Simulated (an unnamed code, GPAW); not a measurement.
# Optical response of a layer of TiS2, part 2 of 2

Aim: how much light one layer of TiS2 absorbs, and at which energies. The cell is first relaxed with the unnamed code.

GPAW 26.7.0; DFT, revPBE, plane-wave PAW (GPAW data sets), scalar-relativistic, RPA, optical limit.

So far: Starting point; Relaxation.

**3. Ground state**

First the ground state: is it a metal or has it a gap?

This step: DFT, revPBE, plane-wave PAW (GPAW data sets), scalar-relativistic, ground state (GPAW 26.7.0).

The cell differs from the one that the last finished run ended in (c 29.495 → 18.848 Å).

gs.py

```python
from ase import Atoms
from ase.dft.bandgap import bandgap
from gpaw import GPAW, PW, FermiDirac

atoms = Atoms(['Ti', 'S', 'S'],
              cell=[[3.44754201, 0.00000000, 0.00000000],
                    [-1.72377101, 2.98565896, 0.00000000],
                    [0.00000000, 0.00000000, 18.84750000]],
              scaled_positions=[[0.00000000, 0.00000000, 0.50000000],
                                [0.33333333, 0.66666667, 0.42484169],
                                [0.66666667, 0.33333333, 0.57515831]],
              pbc=[True, True, False])
atoms.calc = GPAW(mode=PW(450), xc='revPBE', kpts={'size': (8, 8, 1), 'gamma': True},
                  occupations=FermiDirac(0.05), maxiter=150, txt='gs.txt')
print('energy (eV)', atoms.get_potential_energy())
print('Fermi level (eV)', atoms.calc.get_fermi_level())
print('valence electrons', atoms.calc.get_number_of_electrons())
print('gap (eV)', bandgap(atoms.calc, output=None)[0])
print('direct gap (eV)', bandgap(atoms.calc, direct=True, output=None)[0])
atoms.calc.write('gs.gpw')
```

Launch:

```bash
OMP_NUM_THREADS=1 python gs.py
```

Numbers of over 12 decimals in the logs are rounded to 6 here.

Log:

```text
__  _  _
 | _ |_)|_||  |
 |__||  | ||/\| - 26.7.0

Versions:
  Python: 3.12.14
  ASE:    3.29.0
  Numpy:  2.5.5
  Scipy:  1.18.1
  Libxc:  7.0.0

Input parameters:
  mode=PW(ecut=450.000000),
  kpts=MonkhorstPack(size=(8, 8, 1), gamma=True),
  maxiter=150,
  occupations=Occupations(name='fermi-dirac', width=0.05, fixmagmom=False),
  xc=XC(name='revPBE')

Diagonalizing LCAO Hamiltonian
Converting LCAO to pw mode

            S

       TiS

Atoms  # Å, Bohr magnetons
|   | symbol |         x |        y |         z |    initial magnetic moments |
| 0 |     Ti |  0.000000 | 0.000000 |  9.423750 | ( 0.0000,  0.0000,  0.0000) |
| 1 |      S | -0.000000 | 1.990439 |  8.007204 | ( 0.0000,  0.0000,  0.0000) |
| 2 |      S |  1.723771 | 0.995220 | 10.840296 | ( 0.0000,  0.0000,  0.0000) |

Unit cell  # Å
| periodic |         x |        y |         z |   lengths |     angles |
|      yes |  3.447542 | 0.000000 |  0.000000 |  3.447542 |  90.000000 |
|      yes | -1.723771 | 2.985659 |  0.000000 |  3.447542 |  90.000000 |
|       no |  0.000000 | 0.000000 | 18.847500 | 18.847500 | 120.000000 |

Number of symmetries: 4
Symmetry operations  # r_c * U_cc + t_c -> r_c
|   | kind |            matrix            |
| 0 |  E   |  1, 0, 0,  0, 1, 0,  0, 0, 1 |
| 1 |  C2  |  0, 1, 0,  1, 0, 0,  0, 0,-1 |
| 2 |  σ   |  0,-1, 0, -1, 0, 0,  0, 0, 1 |
| 3 |  i   | -1, 0, 0,  0,-1, 0,  0, 0,-1 |

BZ-sampling:
  Number of BZ points: 64
  Number of IBZ points: 21

  Monkhorst-Pack size: [8, 8, 1]
  Monkhorst-Pack shift: [0.0625, 0.0625, 0.0]

K-points  # in reciprocal-cell coordinates
|     |                                coordinates |     weight |
|   0 | (  0.00000000,   0.00000000,   0.00000000) | 0.01562500 |
|   1 | (  0.12500000,  -0.12500000,   0.00000000) | 0.03125000 |
|   2 | (  0.12500000,   0.00000000,   0.00000000) | 0.06250000 |
|   3 | (  0.12500000,   0.12500000,   0.00000000) | 0.03125000 |
|   4 | (  0.25000000,  -0.25000000,   0.00000000) | 0.03125000 |
|   5 | (  0.25000000,  -0.12500000,   0.00000000) | 0.06250000 |
|   6 | (  0.25000000,   0.00000000,   0.00000000) | 0.06250000 |
|   7 | (  0.25000000,   0.12500000,   0.00000000) | 0.06250000 |
|   8 | (  0.25000000,   0.25000000,   0.00000000) | 0.03125000 |
|   9 | (  0.37500000,  -0.37500000,   0.00000000) | 0.03125000 |
| ... |                                            |            |
|  20 | (  0.50000000,   0.50000000,   0.00000000) | 0.01562500 |

Plane wave coefficients: 4244
Cutoff: 450.000000 eV

Spin-components: 1 (collinear spins)
Bands:           19
Projectors:      16
Spin-degeneracy: 2
Datatype:        complex128

Parallelization:
  kpt:    1
  domain: 1
  band:   1

Density:
  Valence electrons: 24.0
  Components: 1
  Grid points: [18 18 96]
  Charge: 0.0  # |e|

Potential:
  Grid points: [18 18 96]

species:
  Ti:
    name:    Titanium
    id:
    Z:       22.0
    valence: 12
    core:    10
    charge:  0.0  # [|e|]
    compensation charges:
      type: gauss
      rc: 0.38  # [Å]
      lmax: 2
    cutoffs:
      filter: 2.23  # [Å]
      core: 1.02  # [Å]
    projectors
    | kind |    occ | energy [eV] | rcut [Å] |
    |   3s |  2.000 |     -62.686 |    1.270 |
    |   4s |  2.000 |      -4.427 |    1.270 |
    |   3p |  6.000 |     -38.877 |    1.058 |
    |   4p |  0.000 |      -1.455 |    1.058 |
    |   3d |  2.000 |      -4.209 |    1.058 |
    |    d |        |      23.002 |    1.058 |

    Using partial waves for Ti as LCAO basis

  S:
    name:    Sulfur
    id:
    Z:       16.0
    valence: 6
    core:    10
    charge:  0.0  # [|e|]
    compensation charges:
      type: gauss
      rc: 0.24  # [Å]
      lmax: 2
    cutoffs:
      filter: 1.77  # [Å]
      core: 1.66  # [Å]
    projectors
    | kind |    occ | energy [eV] | rcut [Å] |
    |   3s |  2.000 |     -17.230 |    0.974 |
    |   3p |  4.000 |      -6.978 |    0.979 |
    |    s |        |       9.981 |    0.974 |
    |    p |        |      20.234 |    0.979 |
    |    d |        |       0.000 |    0.900 |

    Using partial waves for S as LCAO basis

Reference energy: -44948.244519  # eV

eigensolver:
  PPCG
  Converge bands: occupied
  niter=2

density mixing:
  MSR1-Mixer
  Pratt-step length: 0.05
  Maximum mixing coefficient: 0.75
  Old densities: 10
  SVD Regularization: 0.005
  Good broyden scale: 1.0
  Trust region scale: 1.0
  Backstep threshold: 4.0
  History deletion threshold: 6.0
  Fourier metric: weight=20.0, sigma=0.015

occupation numbers:
  Fermi-Dirac:
    width: 0.0500  # eV

poisson solver:
  ecut: 3600.000000  # eV

xc functional:
  name: revPBE with 2 nearest neighbor stencil

convergence criteria:
- Maximum [total energy] change in last 3 cyles: 0.0005 eV / valence electron
- Maximum integral of absolute [dens]ity change: 0.0001 electrons / valence electron
- Maximum integral of absolute [eigenst]ate change: 4e-08 eV^2 / valence electron
maximum number of iterations: 150

SCF iterations
|iter     |      energy | eigst |  dens |
|iter:   1||  -18.735667 | +0.06 |       |
|iter:   2||  -18.439298 | -1.58 | -1.02 |
|iter:   3||  -17.831754 | -1.27 | -1.09 |
|iter:   4||  -17.846057 | -2.46 | -1.52 |
|iter:   5||  -17.862593 | -2.83 | -1.74 |
|iter:   6||  -17.855613 | -3.12 | -1.99 |
|iter:   7||  -17.854730c| -4.08 | -2.60 |
|iter:   8||  -17.854771c| -5.01 | -3.39 |
|iter:   9||  -17.854761c| -5.61 | -3.96 |
|iter:  10||  -17.854764c| -6.04 | -4.64c|
|iter:  11||  -17.854764c| -6.54 | -5.31c|
|iter:  12||  -17.854764c| -6.94 | -5.84c|
|iter:  13||  -17.854764c| -7.36 | -6.28c|
|iter:  14||  -17.854764c| -7.63c| -6.43c|

Converged in 14 steps
Energy contributions relative to reference atoms: (reference = -44948.244519)

Energy contributions:
  Kinetic:          18.684300
  Coulomb:         -21.804385
  Zero:              0.154878
  External:          0.000000
  Xc:              -14.887490
  Entropy:          -0.004134
  Spinorbit:         0.000000
  ----------------------------
  Free energy:     -17.856831
  Extrapolated:    -17.854764

dipole moment: (-5.513079, -9.548932, 0.000004)  # |e|*Ang

Fermi level: -2.285
Eigenvalues  # (at kpt = [0.000, 0.000, 0.000])
| band index |      eig [eV] | occ [0-2] |
|          0 |       -60.192 |     2.000 |
|        ... |               |           |
|          4 |       -15.725 |     2.000 |
|          5 |       -14.523 |     2.000 |
|          6 |        -6.747 |     2.000 |
|          7 |        -5.068 |     2.000 |
|          8 |        -5.068 |     2.000 |
|          9 |        -3.621 |     2.000 |
|         10 |        -2.350 |     1.570 |
|         11 |        -2.350 |     1.570 |
|         12 |        -1.863 |     0.000 |
|         13 |        -1.863 |     0.000 |
|         14 |        -1.188 |     0.000 |
|         15 |         1.225 |     0.000 |
|         16 |         1.225 |     0.000 |
|         17 |         2.839 |     0.000 |
|         18 |         3.130 |     0.000 |

Gap: 0.173 eV
Transition (v -> c):
  (s=0, k=0, n=11, [0.00, 0.00, 0.00]) -> (s=0, k=16, n=12, [0.50, 0.00, 0.00])
Direct/indirect transitions are different
Direct gap: 0.487 eV
Transition at: (s=0, k=0, n=11, [0.00, 0.00, 0.00])
vacuum-level: 3.458  # V

--- standard output ---
energy (eV) -17.854764
Fermi level (eV) -2.284732
valence electrons 24.0
gap (eV) 0.173497
direct gap (eV) 0.486611
```

Numbers from this step:

```
energy                 : -17.85 eV
Fermi energy           : -2.285 eV
gap on the k-mesh      : 0.1735 eV
direct gap on the mesh : 0.4866 eV
electrons              : 24
```

There is a gap, 0.17 eV on this mesh (points off the mesh can give less), so no carriers' term is needed.

**4. Bands for the response**

At the fixed density, many empty bands are solved on the mesh of the response, since the spectrum sums over them.

This step: DFT, revPBE, plane-wave PAW (GPAW data sets), scalar-relativistic, bands at fixed density (GPAW 26.7.0).

nscf.py

```python
from ase.dft.bandgap import bandgap
from gpaw import GPAW, FermiDirac

calc = GPAW('gs.gpw').fixed_density(kpts={'size': (18, 18, 1), 'gamma': True}, nbands=53, convergence={'bands': 47},
                                    occupations=FermiDirac(0.001), txt='nscf.txt')
print('gap (eV)', bandgap(calc, output=None)[0])
print('direct gap (eV)', bandgap(calc, direct=True, output=None)[0])
print('top band over the Fermi level (eV)', min(calc.get_eigenvalues(kpt=k)[46] for k in range(len(calc.get_ibz_k_points()))) - calc.get_fermi_level())
calc.write('full.gpw', mode='all')
```

Launch:

```bash
OMP_NUM_THREADS=1 python nscf.py
```

Log:

```text
Diagonalizing LCAO Hamiltonian
Converting LCAO to pw mode
convergence criteria:
- Maximum integral of absolute [eigenst]ate change: 4e-08 eV^2 / valence electron
maximum number of iterations: 150

SCF iterations
|iter     |      energy | eigst |  dens |
|iter:   1||             | +3.42 |       |
|iter:   2||             | +2.05 |       |
|iter:   3||             | +1.15 |       |
|iter:   4||             | +0.08 |       |
|iter:   5||             | -0.92 |       |
|iter:   6||             | -1.79 |       |
|iter:   7||             | -2.60 |       |
|iter:   8||             | -3.34 |       |
|iter:   9||             | -4.03 |       |
|iter:  10||             | -4.62 |       |
|iter:  11||             | -5.12 |       |
|iter:  12||             | -5.55 |       |
|iter:  13||             | -5.94 |       |
|iter:  14||             | -6.25 |       |
|iter:  15||             | -6.54 |       |
|iter:  16||             | -6.74 |       |
|iter:  17||             | -7.11 |       |
|iter:  18||             | -7.62c|       |
SCF steps: 18
  __  _  _
 | _ |_)|_||  |
 |__||  | ||/\| - 26.7.0

Versions:
  Python: 3.12.14
  ASE:    3.29.0
  Numpy:  2.5.5
  Scipy:  1.18.1
  Libxc:  7.0.0

Input parameters:
  mode=PW(ecut=450.000000),
  convergence={'bands': 47},
  gpts=array([18, 18, 96]),
  kpts=MonkhorstPack(size=(18, 18, 1), gamma=True),
  maxiter=150,
  nbands=53,
  occupations=Occupations(name='fermi-dirac', width=0.001, fixmagmom=False),
  parallel={},
  xc=XC(name='revPBE')

--- standard output ---
gap (eV) 0.173497
direct gap (eV) 0.486611
top band over the Fermi level (eV) 17.553527
```

**5. Dielectric function, RPA**

Local fields let the induced charge screen the field inside the cell, which as a rule lowers ε, most along directions where the density is uneven.

This step: DFT, revPBE, plane-wave PAW (GPAW data sets), scalar-relativistic, RPA, optical limit (GPAW 26.7.0).

df.py

```python
from gpaw.response.df import DielectricFunction

df = DielectricFunction('full.gpw', frequencies={'type': 'nonlinear', 'domega0': 0.03, 'omega2': 8},
                        ecut=50,
                        eta=0.1,
                        nbands=47,
                        truncation='2D',
                        txt='df.txt')
for direction in ['x', 'z']:
    df.get_polarizability(xc='RPA', direction=direction, filename=f'df_{direction}.csv')
```

Launch:

```bash
OMP_NUM_THREADS=1 python df.py
```

Log:

```text
Using integrator: PointIntegrator
NonLinearFrequencyDescriptor(from 0.000 to 80.325 eV, 520 points)
Nonperiodic BCs:  [False False  True]
Using integrator: PointIntegrator
NonLinearFrequencyDescriptor(from 0.000 to 80.325 eV, 520 points)
Nonperiodic BCs:  [False False  True]

Calculating chi0 body with:
    Ground state adapter containing:
    Number of spins: 1
    Number of kpoints: 324
    Number of irreducible kpoints: 91
    Number of completely occupied states: 12
    Number of partially occupied states: 12

    Linear response parametrization:
    q_c: [0.0, 0.0, 0.0]
    Number of frequency points: 520
    Planewave cutoff: 50.0
    Number of bands: 47
    Number of planewaves: 123
    Broadening (eta): 0.1

Integrating chi0 body.

Symmetries of q_c:
    Direct symmetries (Uq -> q): 4
    Indirect symmetries (TUq -> q): 0
In total 4 allowed symmetries.

91 groups of equivalent kpoints. 71.913580% reduction.

Integral kind: spectral function

Calculating chi0 optical extensions with:
    Ground state adapter containing:
    Number of spins: 1
    Number of kpoints: 324
    Number of irreducible kpoints: 91
    Number of completely occupied states: 12
    Number of partially occupied states: 12

    Linear response parametrization:
    Number of frequency points: 520
    Planewave cutoff: 50.0
    Number of bands: 47
    Number of planewaves: 123
    Broadening (eta): 0.1
Integrating chi0 head and wings.

Symmetries of q_c:
    Direct symmetries (Uq -> q): 4
    Indirect symmetries (TUq -> q): 0
In total 4 allowed symmetries.

91 groups of equivalent kpoints. 71.913580% reduction.

Integral kind: spectral function wings
```

Numbers from this step:

```
static polarisability along x : 10.61 Å
```

Some rows of df_x.csv (energy; Re and Im without local fields; Re and Im with them):

```text
0.000000, 11.213233, 0.000000, 10.612708, 0.000000
0.460735, 11.889406, 6.341814, 11.265676, 6.082054
0.943989, 7.058874, 4.737981, 6.559835, 4.451476
1.451455, 9.320527, 8.402464, 8.722365, 7.512296
1.984998, -3.254095, 6.823992, -3.206256, 7.345684
2.546682, 1.030763, 2.618403, 0.835400, 2.698774
3.138794, 2.591565, 3.137366, 2.270594, 3.035983
3.763875, 2.258165, 6.140513, 1.766401, 5.330928
4.424758, -0.865003, 4.400148, -0.666400, 4.181391
5.124608, -1.531350, 3.316660, -1.351558, 3.374679
5.866977, -1.587807, 1.680455, -1.727343, 1.682432
6.655862, -0.952558, 0.971551, -1.066609, 0.976338
7.495775, 0.314423, 0.898904, 0.086307, 0.884218
8.391833, 0.447469, 0.964375, 0.092636, 0.856749
9.349861, 0.612964, 1.675511, 0.132828, 1.359232
10.376517, -0.170803, 2.353075, -0.316387, 1.584952
11.479449, -0.763657, 1.658279, -0.670430, 0.943868
12.667487, -1.000249, 1.370698, -0.439113, 0.843917
13.950874, -1.199806, 0.851280, -0.593701, 0.788801
15.341572, -0.900578, 0.440199, -0.602114, 0.427983
16.853625, -0.721893, 0.244829, -0.456549, 0.410438
```

The absorbance of the free sheet, E ∥ x has structure finer than the step of the table below, so its rows give means over 0.5 eV, whole bins alone (the curve runs from 0 to 17.5 eV). Peaks (eV: height): 1.63: 11.1, 1.91: 10.7, 4.29: 12.2, 7.67: 5.75, 10.52: 9.92, 12.92: 7.38.

Sum at mesh points, not converged in k; values under the direct gap are tails of Lorentzian lines. Absorbance of the free sheet, E ∥ x against photon energy; means over each step:

```tsv
photon energy (eV)	absorbance of the free sheet, E ∥ x (%)
0.5	1.32
1.0	3.38
1.5	7.65
2.0	7.31
2.5	3.86
3.0	5.35
3.5	8.46
4.0	11.3
4.5	10.9
5.0	10.1
5.5	8.54
6.0	5.34
6.5	4.49
7.0	2.95
7.5	4.24
8.0	4.32
8.5	4.76
9.0	7.01
9.5	8.05
10.0	9.32
10.5	9.57
11.0	8.27
11.5	6.38
12.0	6.27
12.5	6.45
13.0	6.95
13.5	6.58
14.0	6.63
14.5	6.01
15.0	5.21
15.5	4.11
16.0	4.02
16.5	4.64
17.0	4.25
```

The Im polarisability per area has structure finer than the step of the table below, so its rows give means over 0.5 eV, whole bins alone (the curve runs from 0 to 17.5 eV). Peaks (eV: height): E ∥ x 0.49: 6.53, 0.81: 6.79, 1.21: 6.73, 1.63: 12.1, 3.81: 5.35; E ∥ z 8.27: 0.228, 12.34: 0.230.

Sum at mesh points, not converged in k; values under the direct gap are tails of Lorentzian lines. Im polarisability per area against photon energy; means over each step:

```tsv
photon energy (eV)	E ∥ x (Å)	E ∥ z (Å)
0.5	4.00	2.5e-4
1.0	5.50	4.5e-4
1.5	8.59	8.3e-4
2.0	6.47	0.00214
2.5	2.53	0.00692
3.0	2.95	0.00441
3.5	4.15	0.00599
4.0	5.02	0.00835
4.5	4.30	0.00920
5.0	3.56	0.00826
5.5	2.68	0.00964
6.0	1.49	0.0157
6.5	1.14	0.0642
7.0	0.684	0.0588
7.5	0.926	0.0694
8.0	0.888	0.108
8.5	0.923	0.114
9.0	1.32	0.0633
9.5	1.45	0.0640
10.0	1.62	0.103
10.5	1.59	0.129
11.0	1.29	0.126
11.5	0.933	0.168
12.0	0.876	0.207
12.5	0.867	0.221
13.0	0.905	0.182
13.5	0.821	0.175
14.0	0.799	0.143
14.5	0.694	0.158
15.0	0.577	0.195
15.5	0.435	0.258
16.0	0.411	0.286
16.5	0.463	0.344
17.0	0.410	0.411
```

**6. What came out**

```json
{
  "static polarisability along x": "10.6 Å"
}
```

**Reading.** At this level (revPBE, RPA) the TiS2 sheet has a static in-plane polarisability of 10.61 Å and absorbs 3.5 % of green light at normal incidence. On the mesh the gap is 0.17 eV and the least direct gap 0.49 eV, so on this mesh the band edges lie at different points. Excitons and phonon-assisted transitions are missing; revPBE gaps are as a rule too small, which pulls the onset down and the polarisability up. The curves end at 17 eV, about where the summed bands run out. GPAW gives the polarisability directly, with the Coulomb interaction cut off across the sheet. The gap is small and seen on the mesh alone; bands may touch between the points, and no carriers' term was added. In this version of GPAW the matrix elements of the optical limit are incomplete, which can lower ε − 1 by up to a tenth where first-row anions or d states rule, and shift it by more in d metals. The sum runs over mesh points 0.12 Å⁻¹ apart with no interpolation, so peaks are partly noise of the mesh; over so small a direct gap single mesh points weigh heavily, so ε∞, n and their changes from run to run can be far off.

[Machine, clock and banner lines and Python warnings are left out of the logs.]

[Logs are printed without paths, hosts, clocks, repeated set-up lines and the standing remarks that a program may print on its own settings, such as how far it seeks lower states.]

[Hosts, paths, dates, database ids (printed as entryN), source tags and the programs' standing remarks are cut or masked in the printed files.]
